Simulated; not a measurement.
# AlAs (F-43m): modes against biaxial strain in the (111) plane

Aim: how do the optical modes of AlAs (F-43m) shift and split under this strain?

Method: DFT PBE, scalar-relativistic, plane waves, PAW; PAW set soft_1.

Most raw output is cut from this account.

**1. The structure**

It takes space group F-43m (No. 216, cubic). The conventional cell has a = 5.661 Å, b = 5.661 Å, c = 5.661 Å, α = 90.00°, β = 90.00°, γ = 90.00°. Nearest to Al lie 4 As at 2.45 Å. As has 4 Al at 2.45 Å nearest. Farther neighbours are not listed.

**2. Relaxation**

The cell and atoms are relaxed, since residual forces and stress would shift the frequencies.

input.yaml reads:

```yaml
crystal:
  lattice:
    - [0.0, 2.8304, 2.8304]
    - [2.8304, 0.0, 2.8304]
    - [2.8304, 2.8304, 0.0]
  atoms:
    - { symbol: Al, position: [0.0, 0.0, 0.0] }
    - { symbol: As, position: [0.75, 0.75, 0.75] }
kpoints:
  mp_grid: { grid: [8, 8, 8] }
hamiltonian:
  xc: pbe
  pseudopotentials: { kind: paw, paw: { folder: soft_1 } }
scf:
  occupations: { method: gaussian, width: 0.02 }
output:
  forces: true
  stress: true
  eigenvalues: true
relax:
  adjacent_minimum: "off"
  f_tol: 0.005
  max_steps: 80
  cell: { stress_tol: 0.05 }
```

On the command line:

```
dft run input.yaml --threads 4 --pin off --max-ram 10240MiB --backend cpu --events-out ev --progress --plain --runs-dir out
```

Run time: 2.3 s. Hardware: 4 threads of Intel Xeon Platinum 8375C at 2.90GHz (Ice Lake), shared host; peak memory 0.38 GiB; 7.6 s of CPU time.

Step by step:

```
step  energy less that of the first step (eV)  largest force component (eV/Å)  pressure (GPa)  volume (Å³)
   1                                   0.0000                          0.0000            2.57        45.35
   2                                  -0.0123                          0.0000            0.34        46.75
   3                                  -0.0125                          0.0000            0.02        46.97
  4*                                  -0.0127                          0.0000            0.03        46.97
```

Relaxation steps marked * repeat the geometry before them on a plane-wave basis chosen anew for their cell, so energy and pressure can jump there.

Forces are held to the 24 operations that the run works with; a distortion that breaks them can't arise in this run.

```
conventional cell, symmetrised  before  after  change
                         a (Å)   5.661  5.727  +1.2 %
                         b (Å)   5.661  5.727  +1.2 %
                         c (Å)   5.661  5.727  +1.2 %
              volume (Å³/atom)   22.67  23.48  +3.6 %
```

Final coordinates:

```
Al As
1.0
     0.00000    2.86368    2.86368
     2.86368    0.00000    2.86368
     2.86368    2.86368    0.00000
Al As
1 1
Direct
  0.00000 0.00000 0.00000
  0.75000 0.75000 0.75000
```

This step gave:

* pressure: 0.02631 GPa
* gap on the k-mesh: 1.503 eV
* volume per atom: 23.48 Å³

In this step the volume went from 22.67 to 23.48 Å³/atom.

**3. Tight relaxation**

A first tight relaxation and response on 8×8×8 k points, not shown, drew a warning on the mesh, so the tight relaxation is repeated on 12×12×12 points.

input.yaml, the sections that differ from step 2:

```yaml
crystal:
  lattice:
    - [0.0, 2.8640192808, 2.8640192808]
    - [2.8640192808, 0.0, 2.8640192808]
    - [2.8640192808, 2.8640192808, 0.0]
  atoms:
    - { symbol: Al, position: [0.0, 0.0, 0.0] }
    - { symbol: As, position: [0.75, 0.75, 0.75] }
kpoints:
  mp_grid: { grid: [12, 12, 12] }
scf:
  occupations: { method: fixed }
relax:
  adjacent_minimum: "off"
  f_tol: 0.001
  max_steps: 60
  cell: { stress_tol: 0.01 }
# hamiltonian, output: as in step 2
```

It took 2.2 s on 4 threads; peak memory 0.42 GiB.

Little changed from the start: no atom moved by 0.005 Å and no cell edge by 0.1 %.

Numbers from this step:

```
pressure          : 0.006168 GPa
gap on the k-mesh : 1.505 eV
volume per atom   : 23.49 Å³
```

The forces vanish by symmetry and the pressure is 0.006 GPa, within the tolerances set. The cell now holds 23.49 Å³/atom.

**4. Modes at rest**

The modes at rest are the reference of the series, and the response to a field gives the dielectric tensor and the Born charges.

Edit input.yaml of step 3 so:

```diff
@@ -16,9 +16,6 @@
 output:
-  forces: true
-  stress: true
   eigenvalues: true
-relax:
-  adjacent_minimum: "off"
-  f_tol: 0.001
-  max_steps: 60
-  cell: { stress_tol: 0.01 }
+phonons:
+  method: dfpt
+  dielectric: true
+  rigid_motions: translations
```

Run time: 27 s. Hardware: 4 threads; peak memory 0.92 GiB; 99 s of CPU time.

Numbers from this step:

| Quantity | Value |
| --- | --- |
| sum-rule residual before enforcement | 1.20e-4 eV/Å² |
| miss of the charge sum rule | 1.32e-4 e |
| estimated error of the dielectric tensor | 0.02768 |
| estimated error of the Born charges | 0.01575 e |
| point group | -43m |
| highest optical mode at the zone centre (no LO-TO term) | 345.4 cm⁻¹ |
| lowest optical zone-centre mode | 345.4 cm⁻¹ |
| mean high-frequency dielectric constant | 9.494 |
| largest Born charge (third of the trace) | 2.162 e |
| mean static dielectric constant | 11.56 |
| top of the zone-centre spectrum with the field | 381.2 cm⁻¹ |

Without the LO-TO term. Patterns of degenerate modes are one choice out of their space. The modes at Γ (shares of kinetic energy by element, %):

```csv
mode,frequency (cm⁻¹),symmetry,Al %,As %
1,0.0,acoustic,26,74
2,0.0,acoustic,26,74
3,0.0,acoustic,26,74
4,345.4,T2,74,26
5,345.4,T2,74,26
6,345.4,T2,74,26
```

Displacements in mode 6 (345.4 cm⁻¹), the largest set to 1:
```
Al1  0.00  1.00  0.00
As2  0.00 -0.36  0.00
```

Optical modes at the zone centre, without and with the macroscopic field of the longitudinal modes; each column is sorted by frequency, so a row need not hold one and the same mode. Modes with and without the field, by row:

```
rank among optical modes  no field (cm⁻¹)  q along (1, 0, 0) (cm⁻¹)
                       1            345.4                     345.4
                       2            345.4                     345.4
                       3            345.4                     381.2
```

Born charge (rows field, columns displacement) (e), principal values of the symmetric part by kind of site:

```
atom  atoms with these values    low  middle   high   mean
 Al1                        1   2.16    2.16   2.16   2.16
 As2                        1  -2.16   -2.16  -2.16  -2.16
```

In full for As2:

```
-2.16  0.00  0.00
 0.00 -2.16  0.00
 0.00  0.00 -2.16
```

High-frequency dielectric tensor:

```
9.49 0.00 0.00
0.00 9.49 0.00
0.00 0.00 9.49
```

Static dielectric tensor (ions relaxed, fixed cell):

```
11.56  0.00  0.00
 0.00 11.56  0.00
 0.00  0.00 11.56
```

Transverse modes. Lines of the infrared spectrum (strongest = 100):

```
position (cm⁻¹)  label  relative intensity
            345     T2                 100
```

Before it was imposed, the acoustic sum rule was missed by 1.2e-4 eV/Å² and the charge sum rule by 1.3e-4 e. Small misses are needed for a sound result but don't prove that mesh and cutoff are converged. The lowest optical mode is real, 345 cm⁻¹.

The log warns of the k mesh: “the force constants stand on the 12×12×12 k-mesh, whose period is 13.29 times the interband length at k = (0.0000, 0.0000, 0.0000), direct gap 1.779 eV, under 14: take them and everything formed from them as unconverged”. So the frequencies of this run count as unconverged too.

**5. Relaxation of a member: biaxial strain of +4 % in the (111) plane**

The cell takes a biaxial strain of +4 % in the (111) plane. The strained lengths are held, while the rest of the cell and the atoms relax.

input.yaml, the sections that differ from step 4:

```yaml
crystal:
  lattice:
    - [-0.1026224214, 2.8759576306, 2.8759576306]
    - [2.8759576306, -0.1026224214, 2.8759576306]
    - [2.8759576306, 2.8759576306, -0.1026224214]
  atoms:
    - { symbol: Al, position: [0.0019236897, 0.0019236897, 0.0019236897] }
    - { symbol: As, position: [0.7480763103, 0.7480763103, 0.7480763103] }
  conventional_axes: [[-1, 1, 0], [0, -1, 1], [1, 1, 1]]
output:
  forces: true
  stress: true
  eigenvalues: true
relax:
  adjacent_minimum: "off"
  f_tol: 0.001
  max_steps: 60
  cell: { stress_tol: 0.01, fix: [a, b, gamma] }
# kpoints, hamiltonian, scf: as in step 4
# phonons: removed
```

Wall time 8.4 s (4 threads); peak memory 0.52 GiB.

The steps of the relaxation:

| step | energy less that of the first step (eV) | largest force component (eV/Å) | pressure (GPa) | volume (Å³) |
| --- | --- | --- | --- | --- |
| 1 | 0.0000 | 0.0302 | -3.70 | 50.12 |
| 2 | -0.0005 | 0.0093 | -3.45 | 49.85 |
| 3 | -0.0005 | 0.0004 | -3.50 | 49.91 |
| 4* | -0.0005 | 0.0004 | -3.50 | 49.91 |

Relaxation steps marked * repeat the geometry before them on a plane-wave basis chosen anew for their cell, so energy and pressure can jump there.

Forces are held to the 6 operations that the run works with; a distortion that breaks them can't arise in this run.

```
conventional cell, symmetrised  before  after  change
                         a (Å)   4.212  4.212  -0.0 %
                         b (Å)   4.212  4.212  -0.0 %
                         c (Å)   9.785  9.743  -0.4 %
              volume (Å³/atom)   25.06  24.95  -0.4 %
```

Final coordinates:

```cif
data_structure
_symmetry_space_group_name_H-M 'P 1'
_symmetry_Int_Tables_number 1
_cell_length_a 4.0574
_cell_length_b 4.0574
_cell_length_c 4.0574
_cell_angle_alpha 62.543
_cell_angle_beta 62.543
_cell_angle_gamma 62.543
_cell_volume 49.91
loop_
_atom_site_label
_atom_site_type_symbol
_atom_site_fract_x
_atom_site_fract_y
_atom_site_fract_z
_atom_site_occupancy
Al1 Al 0.00249 0.00249 0.00249 1
As2 As 0.74751 0.74751 0.74751 1
```

This step gave:

| Quantity | Value |
| --- | --- |
| pressure | -3.504 GPa |
| gap on the k-mesh | 1.020 eV |
| volume per atom | 24.95 Å³ |

The largest force component left is 0.36 meV/Å.

**6. Modes of this member: biaxial strain of +4 % in the (111) plane**

The zone-centre modes follow for biaxial strain of +4 % in the (111) plane, with the response to a field.

input.yaml, the sections that differ from step 5:

```yaml
crystal:
  lattice:
    - [-0.1106318491, 2.8679482029, 2.8679482029]
    - [2.8679482029, -0.1106318491, 2.8679482029]
    - [2.8679482029, 2.8679482029, -0.1106318491]
  atoms:
    - { symbol: Al, position: [0.0024919628, 0.0024919628, 0.0024919628] }
    - { symbol: As, position: [0.7475080372, 0.7475080372, 0.7475080372] }
output:
  eigenvalues: true
phonons:
  method: dfpt
  dielectric: true
  rigid_motions: translations
# kpoints, hamiltonian, scf: as in step 5
# relax: removed
```

Wall time 36 s (4 threads); peak memory 1.3 GiB.

This step gave:

```
sum-rule residual before enforcement                    : 2.92e-5 eV/Å²
miss of the charge sum rule                             : 2.09e-4 e
estimated error of the dielectric tensor                : 0.02994
estimated error of the Born charges                     : 0.01585 e
point group                                             : 3m
highest optical mode at the zone centre (no LO-TO term) : 335.5 cm⁻¹
lowest optical zone-centre mode                         : 313.4 cm⁻¹
mean high-frequency dielectric constant                 : 10.15
largest Born charge (third of the trace)                : 2.219 e
mean static dielectric constant                         : 12.56
top of the zone-centre spectrum with the field          : 358.6 cm⁻¹
```

Without the LO-TO term. Patterns of degenerate modes are one choice out of their space. The modes at Γ (shares of kinetic energy by element, %):

```csv
mode,frequency (cm⁻¹),symmetry,Al %,As %
1,0.0,acoustic,26,74
2,0.0,acoustic,26,74
3,0.0,acoustic,26,74
4,313.4,E,74,26
5,313.4,E,74,26
6,335.5,A1,74,26
```

Displacements in mode 5 (313.4 cm⁻¹), the largest set to 1:
```
Al1  0.00 -1.00  1.00
As2  0.00  0.36 -0.36
```

Displacements in mode 6 (335.5 cm⁻¹), the largest set to 1:
```
Al1  1.00  1.00  1.00
As2 -0.36 -0.36 -0.36
```

Transverse modes. Lines of the infrared spectrum (strongest = 100):

| position (cm⁻¹) | label | relative intensity |
| --- | --- | --- |
| 313 | E | 100 |
| 336 | A1 | 40 |

Without the LO-TO term the lowest optical mode is real, 313 cm⁻¹, and the highest lies at 335.5 cm⁻¹.

The log warns of the k mesh: “the force constants stand on the 12×12×12 k-mesh, whose period is 11.60 times the interband length at k = (0.0000, 0.0000, 0.0000), direct gap 1.020 eV, under 14: take them and everything formed from them as unconverged”. So the frequencies of this run count as unconverged too.

**7. A member of the series: biaxial strain of -4 % in the (111) plane**

The cell takes a biaxial strain of -4 % in the (111) plane. The strained lengths are held, while the rest of the cell and the atoms relax.

input.yaml, the sections that differ from step 6:

```yaml
crystal:
  lattice:
    - [0.1058667795, 2.8553252891, 2.8553252891]
    - [2.8553252891, 0.1058667795, 2.8553252891]
    - [2.8553252891, 2.8553252891, 0.1058667795]
  atoms:
    - { symbol: Al, position: [-0.0022672729, -0.0022672729, -0.0022672729] }
    - { symbol: As, position: [0.7522672729, 0.7522672729, 0.7522672729] }
  conventional_axes: [[-1, 1, 0], [0, -1, 1], [1, 1, 1]]
output:
  forces: true
  stress: true
  eigenvalues: true
relax:
  adjacent_minimum: "off"
  f_tol: 0.001
  max_steps: 60
  cell: { stress_tol: 0.01, fix: [a, b, gamma] }
# kpoints, hamiltonian, scf: as in step 6
# phonons: removed
```

The job ended after 9.4 s (4 threads; peak memory 0.51 GiB).

The steps of the relaxation:

| step | energy less that of the first step (eV) | largest force component (eV/Å) | pressure (GPa) | volume (Å³) |
| --- | --- | --- | --- | --- |
| 1 | 0.0000 | 0.0693 | 5.16 | 43.97 |
| 2 | -0.0013 | 0.0095 | 4.61 | 44.21 |
| 3 | -0.0014 | 0.0009 | 4.61 | 44.21 |
| 4 | -0.0014 | 0.0000 | 4.62 | 44.21 |
| 5* | -0.0014 | 0.0000 | 4.62 | 44.21 |

Relaxation steps marked * repeat the geometry before them on a plane-wave basis chosen anew for their cell, so energy and pressure can jump there.

Forces are held to the 6 operations that the run works with; a distortion that breaks them can't arise in this run.

| conventional cell, symmetrised | before | after | change |
| --- | --- | --- | --- |
| a (Å) | 3.888 | 3.888 | +0.0 % |
| b (Å) | 3.888 | 3.888 | +0.0 % |
| c (Å) | 10.075 | 10.129 | +0.5 % |
| volume (Å³/atom) | 21.99 | 22.10 | +0.5 % |

The relaxed structure:

```
Al As
1.0
     0.11627    2.86573    2.86573
     2.86573    0.11627    2.86573
     2.86573    2.86573    0.11627
Al As
1 1
Direct
  0.99691 0.99691 0.99691
  0.75309 0.75309 0.75309
```

Numbers from this step:

* pressure: 4.616 GPa
* gap on the k-mesh: 1.093 eV
* volume per atom: 22.10 Å³

The largest force component left is 0.024 meV/Å.

[end of part 1 of 2]

[Logs are printed without paths, hosts, clocks, repeated set-up lines and the standing remarks that a program may print on its own settings, such as how far it seeks lower states.]

[Hosts, paths, dates, database ids (printed as entryN), source tags and the programs' standing remarks are cut or masked in the printed files.]
